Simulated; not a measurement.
# TiSe2 (model structure): convergence and level of theory in optics

Settings are changed, step by step, from a base run on TiSe2 (model structure). The cell was made here by substitution or stacking, whether or not such a phase is known.

Program: an electronic-structure code. Level of theory: DFT, PBE, plane-wave PAW, default files, scalar-relativistic, independent-particle optical response without local fields. Results are calculated unless marked as measured.

Report form: the programs' logs are mostly left out.

### 1. The structure

The cell holds 3 atoms: 2 Se and 1 Ti. Cell: a = 3.674 Å, b = 3.674 Å, c = 29.820 Å, α = 90.0°, β = 90.0°, γ = 60.0°. All S replaced by Se in a single layer of TiS2. Vacuum lies along c. The height across the vacuum is the one that the program set for its solve, not the one typed.

### 2. Relaxation

The structure was built or cut out here, so it is relaxed before any spectrum is computed.

This step: DFT, PBE, plane-wave PAW, default files, scalar-relativistic, relaxation.

input.yaml

```yaml
crystal:
  lattice:
    - [3.67440297, 0.0, 0.0]
    - [1.83734169, 3.18204537, 0.0]
    - [0.0, 0.0, 18.80506101]
  atoms:
    - { symbol: Se, position: [0.33278501, 0.33278501, 0.58002512] }
    - { symbol: Se, position: [0.66604039, 0.66604039, 0.41997488] }
    - { symbol: Ti, position: [0.0, 0.0, 0.50009114] }
  periodic: [true, true, false]
kpoints:
  mp_grid: { grid: [8, 8, 1] }
scf:
  occupations: { method: fermi_dirac, width: 0.05 }
hamiltonian:
  xc: pbe
  pseudopotentials: { kind: paw }
output:
  forces: true
  stress: true
relax:
  f_tol: 0.02
  max_steps: 50
  cell: {}
```

Launch:

```
> dft run input.yaml --threads 4 --pin off --max-ram 8192MiB --backend cpu --events-out ev --progress --plain --runs-dir out
```

Elapsed: 13 s, on 4 threads of Intel Xeon 6975P-C (Granite Rapids), shared host; peak memory 0.76 GiB; 49 s of CPU time.

With the open boundary the program solves in a cell lengthened to 29.8 Å along the normal; volumes below are of that cell.

The steps of the relaxation:

```
step  energy less that of the first step (eV)  largest force component (eV/Å)  volume (Å³)
   1                                   0.0000                          0.1094       348.65
   2                                  -0.0731                          0.1044       327.94
   3                                  -0.0700                          0.2740       322.85
   4                                  -0.0762                          0.0106       325.43
   5                                  -0.0767                          0.0029       323.57
  6*                                  -0.0763                          0.0027       323.57
```

Relaxation steps marked * repeat the geometry before them on a plane-wave basis chosen anew for their cell, so energy and pressure can jump there. Relaxation step 3 was tried and not accepted.

The run keeps the 2 symmetry operations that it works with, so distortions that break them were not tested.

```
cell as run  before  after  change
      a (Å)   3.674  3.540  -3.7 %
      b (Å)   3.674  3.540  -3.7 %
```

The atoms that moved most (Å, along periodic axes as changes of fractional coordinates times the final cell, across vacuum about the mean position):

```
atom     dx     dy      dz  length
 Se1  0.001  0.000   0.044   0.044
 Se2  0.001  0.001  -0.043   0.043
```

The relaxed structure:

```cif
data_structure
_symmetry_space_group_name_H-M 'P 1'
_symmetry_Int_Tables_number 1
_cell_length_a 3.5397
_cell_length_b 3.5397
_cell_length_c 29.8195
_cell_angle_alpha 90.000
_cell_angle_beta 90.000
_cell_angle_gamma 60.000
_cell_volume 323.57
loop_
_atom_site_label
_atom_site_type_symbol
_atom_site_fract_x
_atom_site_fract_y
_atom_site_fract_z
_atom_site_occupancy
Se1 Se 0.33294 0.33294 0.36726 1
Se2 Se 0.66627 0.66627 0.26340 1
Ti3 Ti 0.99962 0.99962 0.31533 1
```

The relaxation ends with a largest force component of 0.0027 eV/Å.

### 3. Spectrum

The spectrum is a sum over vertical transitions between filled and empty bands at the fixed density, so many empty bands are needed.

This step: DFT, PBE, plane-wave PAW, default files, scalar-relativistic, independent-particle optical response without local fields.

input.yaml

```yaml
crystal:
  lattice:
    - [3.539703269, -8.87411e-05, 0.0]
    - [1.7699098497, 3.0654393428, 0.0]
    - [0.0, 0.0, 18.1]
  atoms:
    - { symbol: Se, position: [0.3329384379, 0.3329384379, 0.5855519987] }
    - { symbol: Se, position: [0.6662673709, 0.6662673709, 0.4144480013] }
    - { symbol: Ti, position: [-0.0003804089, -0.0003804089, 0.5000005847] }
kpoints:
  mp_grid: { grid: [11, 11, 1] }
scf:
  occupations: { method: fermi_dirac, width: 0.05 }
hamiltonian:
  xc: pbe
  pseudopotentials: { kind: paw }
output:
  optics:
    e_range: [0, 12]
    de: 0.05
    sigma: 0.1
    drude_damping: 0.03
    nscf_kmesh: { grid: [21, 21, 1] }
    bands: { spectra_wanted_up_to: 12 }
```

Wall time 48 s (4 threads); peak memory 2.4 GiB; 3.1 min of CPU time.

Read-outs, printed or worked out from the files:

```
strongest absorbance peak                           : 1.172 eV
peak absorbance                                     : 18.59 %
bands summed                                        : 58
spectra valid up to                                 : 17.80 eV
program's estimate of the k-sum error in Im epsilon : 0.17 %
electrons in the f-sum                              : 18.93
```

The absorbance of the free sheet, E ∥ x or y has structure finer than the step of the table below, so its rows give means over 0.25 eV, whole bins alone (the curve runs from 0.3 to 12 eV). Peaks (eV: height): 1.150: 18.3, 3.550: 17.6, 4.700: 13.3, 5.300: 10.1, 7.450: 8.49, 9.500: 15.8, 11.850: 10.8.

Absorbance of the free sheet, E ∥ x or y against photon energy; means over each step:

photon energy (eV), absorbance of the free sheet, E ∥ x or y (%) and a bar:
```
     0.50        1.4 
     0.75        4.4 ######
     1.00        9.9 ##################
     1.25       14.8 #############################
     1.50        6.4 ###########
     1.75        3.8 #####
     2.00        3.0 ###
     2.25        3.6 #####
     2.50        6.2 ##########
     2.75        5.7 #########
     3.00        5.6 #########
     3.25        9.0 ################
     3.50       15.5 ##############################
     3.75       14.7 ############################
     4.00       11.4 #####################
     4.25       11.7 ######################
     4.50       12.0 #######################
     4.75       12.1 #######################
     5.00        8.6 ###############
     5.25        9.2 #################
     5.50        6.5 ###########
     5.75        4.7 #######
     6.00        3.9 #####
     6.25        4.3 ######
     6.50        2.4 ##
     6.75        2.9 ###
     7.00        4.1 ######
     7.25        6.7 ###########
     7.50        8.0 ##############
     7.75        6.5 ###########
     8.00        9.0 ################
     8.25        9.5 #################
     8.50        9.5 #################
     8.75       11.1 #####################
     9.00       12.2 #######################
     9.25       12.4 #######################
     9.50       15.2 #############################
     9.75       13.5 ##########################
    10.00       12.7 ########################
    10.25       13.0 #########################
    10.50       10.7 ####################
    10.75        9.9 ##################
    11.00        9.8 ##################
    11.25        9.5 #################
    11.50        8.0 ##############
    11.75        9.4 #################
```

### 4. Functional LDA

Another local or semilocal functional on the same cell shows how much of the result is the choice of functional.

This step: DFT, LDA, plane-wave PAW, default files, scalar-relativistic, independent-particle optical response without local fields.

input.yaml: that of step 3 with these lines changed.

```diff
@@ -14,3 +14,3 @@
 hamiltonian:
-  xc: pbe
+  xc: lda
   pseudopotentials: { kind: paw }
```

Elapsed: 42 s, on 4 threads; peak memory 2.5 GiB; 2.7 min of CPU time.

Read-outs, printed or worked out from the files:

| Item | Value |
| --- | --- |
| strongest absorbance peak | 1.116 eV |
| peak absorbance | 18.60 % |
| spectra valid up to | 18.03 eV |
| electrons in the f-sum | 18.91 |

The absorbance of the free sheet has structure finer than the step of the table below, so its rows give means over 0.25 eV, whole bins alone (the curve runs from 0.3 to 12 eV). Peaks (eV: height): base run 1.150: 18.3, 3.550: 17.6, 4.700: 13.3, 5.300: 10.1, 7.450: 8.49, 9.500: 15.8, 11.850: 10.8; functional LDA 1.100: 18.5, 3.500: 16.4, 5.250: 10.5, 7.400: 9.03, 9.450: 15.7, 11.850: 10.4.

The runs together. Table of absorbance of the free sheet by photon energy; means over each step:

```
photon energy (eV)  base run (%)  functional LDA (%)
              0.50          1.39                1.58
              0.75          4.40                4.76
              1.00          9.88                12.6
              1.25          14.8                12.8
              1.50          6.40                5.54
              1.75          3.75                3.49
              2.00          2.96                3.06
              2.25          3.55                4.38
              2.50          6.17                6.53
              2.75          5.66                5.62
              3.00          5.59                6.03
              3.25          8.98                9.78
              3.50          15.5                15.5
              3.75          14.7                14.0
              4.00          11.4                11.3
              4.25          11.7                12.1
              4.50          12.0                11.8
              4.75          12.1                11.7
              5.00          8.64                8.59
              5.25          9.16                9.56
              5.50          6.50                6.37
              5.75          4.70                4.49
              6.00          3.88                3.91
              6.25          4.26                4.27
              6.50          2.40                2.66
              6.75          2.91                3.62
              7.00          4.13                4.23
              7.25          6.66                7.12
              7.50          8.04                8.44
              7.75          6.46                7.37
              8.00          8.99                9.16
              8.25          9.53                9.86
              8.50          9.52                9.55
              8.75          11.1                11.4
              9.00          12.2                12.0
              9.25          12.4                12.5
              9.50          15.2                15.1
              9.75          13.5                12.9
             10.00          12.7                12.1
             10.25          13.0                12.4
             10.50          10.7                10.1
             10.75          9.88                9.81
             11.00          9.84                9.59
             11.25          9.52                8.99
             11.50          8.05                7.95
             11.75          9.39                9.23
```

The strongest peak goes from 1.17 to 1.12 eV, at about the same cost.

### 5. Sum at the mesh points, 20×20×1

How good is the plain sum over mesh points?

This step: DFT, PBE, plane-wave PAW, default files, scalar-relativistic, independent-particle optical response without local fields.

input.yaml: that of step 4 with these lines changed.

```diff
@@ -14,3 +14,3 @@
 hamiltonian:
-  xc: lda
+  xc: pbe
   pseudopotentials: { kind: paw }
@@ -22,3 +22,4 @@
     drude_damping: 0.03
-    nscf_kmesh: { grid: [21, 21, 1] }
+    nscf_kmesh: { grid: [20, 20, 1] }
+    kdotp_interpolation: "off"
     bands: { spectra_wanted_up_to: 12 }
```

It took 24 s on 4 threads; peak memory 1.8 GiB; 92 s of CPU time.

Read-outs, printed or worked out from the files:

| Property | Result |
| --- | --- |
| spectra valid up to | 17.84 eV |
| electrons in the f-sum | 18.99 |

The sum runs over mesh points 0.10 Å⁻¹ apart with no interpolation, so peaks are partly noise of the mesh, and the Drude plasma energy, a sum over the Fermi surface, isn't converged.

The absorbance of the free sheet has structure finer than the step of the table below, so its rows give means over 0.5 eV, whole bins alone (the curve runs from 0.3 to 12 eV). Peaks (eV: height): base run 1.15: 18.3, 3.55: 17.6, 4.70: 13.3, 5.30: 10.1, 7.45: 8.49, 9.50: 15.8, 11.85: 10.8; sum at the mesh points, 20×20×1 1.10: 16.2, 1.40: 14.5, 3.60: 17.8, 4.60: 13.8, 8.80: 13.9, 9.60: 16.3, 10.00: 14.4.

The runs together. Absorbance of the free sheet against photon energy; means over each step:

```
photon energy (eV)  base run (%)  sum at the mesh points, 20×20×1 (%)
               1.0          10.6                                10.00
               1.5          7.27                                 7.83
               2.0          3.10                                 3.17
               2.5          5.55                                 5.51
               3.0          6.23                                 6.19
               3.5          14.1                                 14.1
               4.0          11.9                                 12.0
               4.5          12.2                                 12.2
               5.0          9.28                                 9.19
               5.5          6.90                                 6.98
               6.0          4.23                                 4.17
               6.5          2.81                                 2.83
               7.0          4.27                                 4.32
               7.5          7.56                                 7.45
               8.0          8.50                                 8.36
               8.5          9.79                                 9.72
               9.0          12.0                                 12.4
               9.5          14.3                                 14.2
              10.0          13.0                                 12.8
              10.5          11.0                                 10.9
              11.0          9.82                                 10.0
              11.5          8.45                                 8.20
```

### 6. A changed input

In this try the input is made faulty on purpose, to show what that does.

input.yaml, the sections that differ from step 5:

```yaml
scf:
  occupations: { method: fermi_dirac, width: 0.05 }
  max_iter: 60
output:
  optics:
    e_range: [20, 0]
    de: 0.05
    sigma: 0.1
    drude_damping: 0.03
    nscf_kmesh: { grid: [21, 21, 1] }
    bands: { spectra_wanted_up_to: 12 }
# crystal, kpoints, hamiltonian: as in step 5
```

Run time: 0.06 s. Hardware: 4 threads; peak memory 0.1 GiB.

The run ended with an error.

The program's message: “Error: invalid value for `output.optics.e_range`: [20, 0] eV must be finite with min < max”

The change that led to it: output.optics.e_range = [20, 0].

The cure is to go back to the base run's input.

[end of part 1 of 2]

[Logs are printed without paths, hosts, clocks, repeated set-up lines and the standing remarks that a program may print on its own settings, such as how far it seeks lower states.]

[Hosts, paths, dates, database ids (printed as entryN), source tags and the programs' standing remarks are cut or masked in the printed files.]
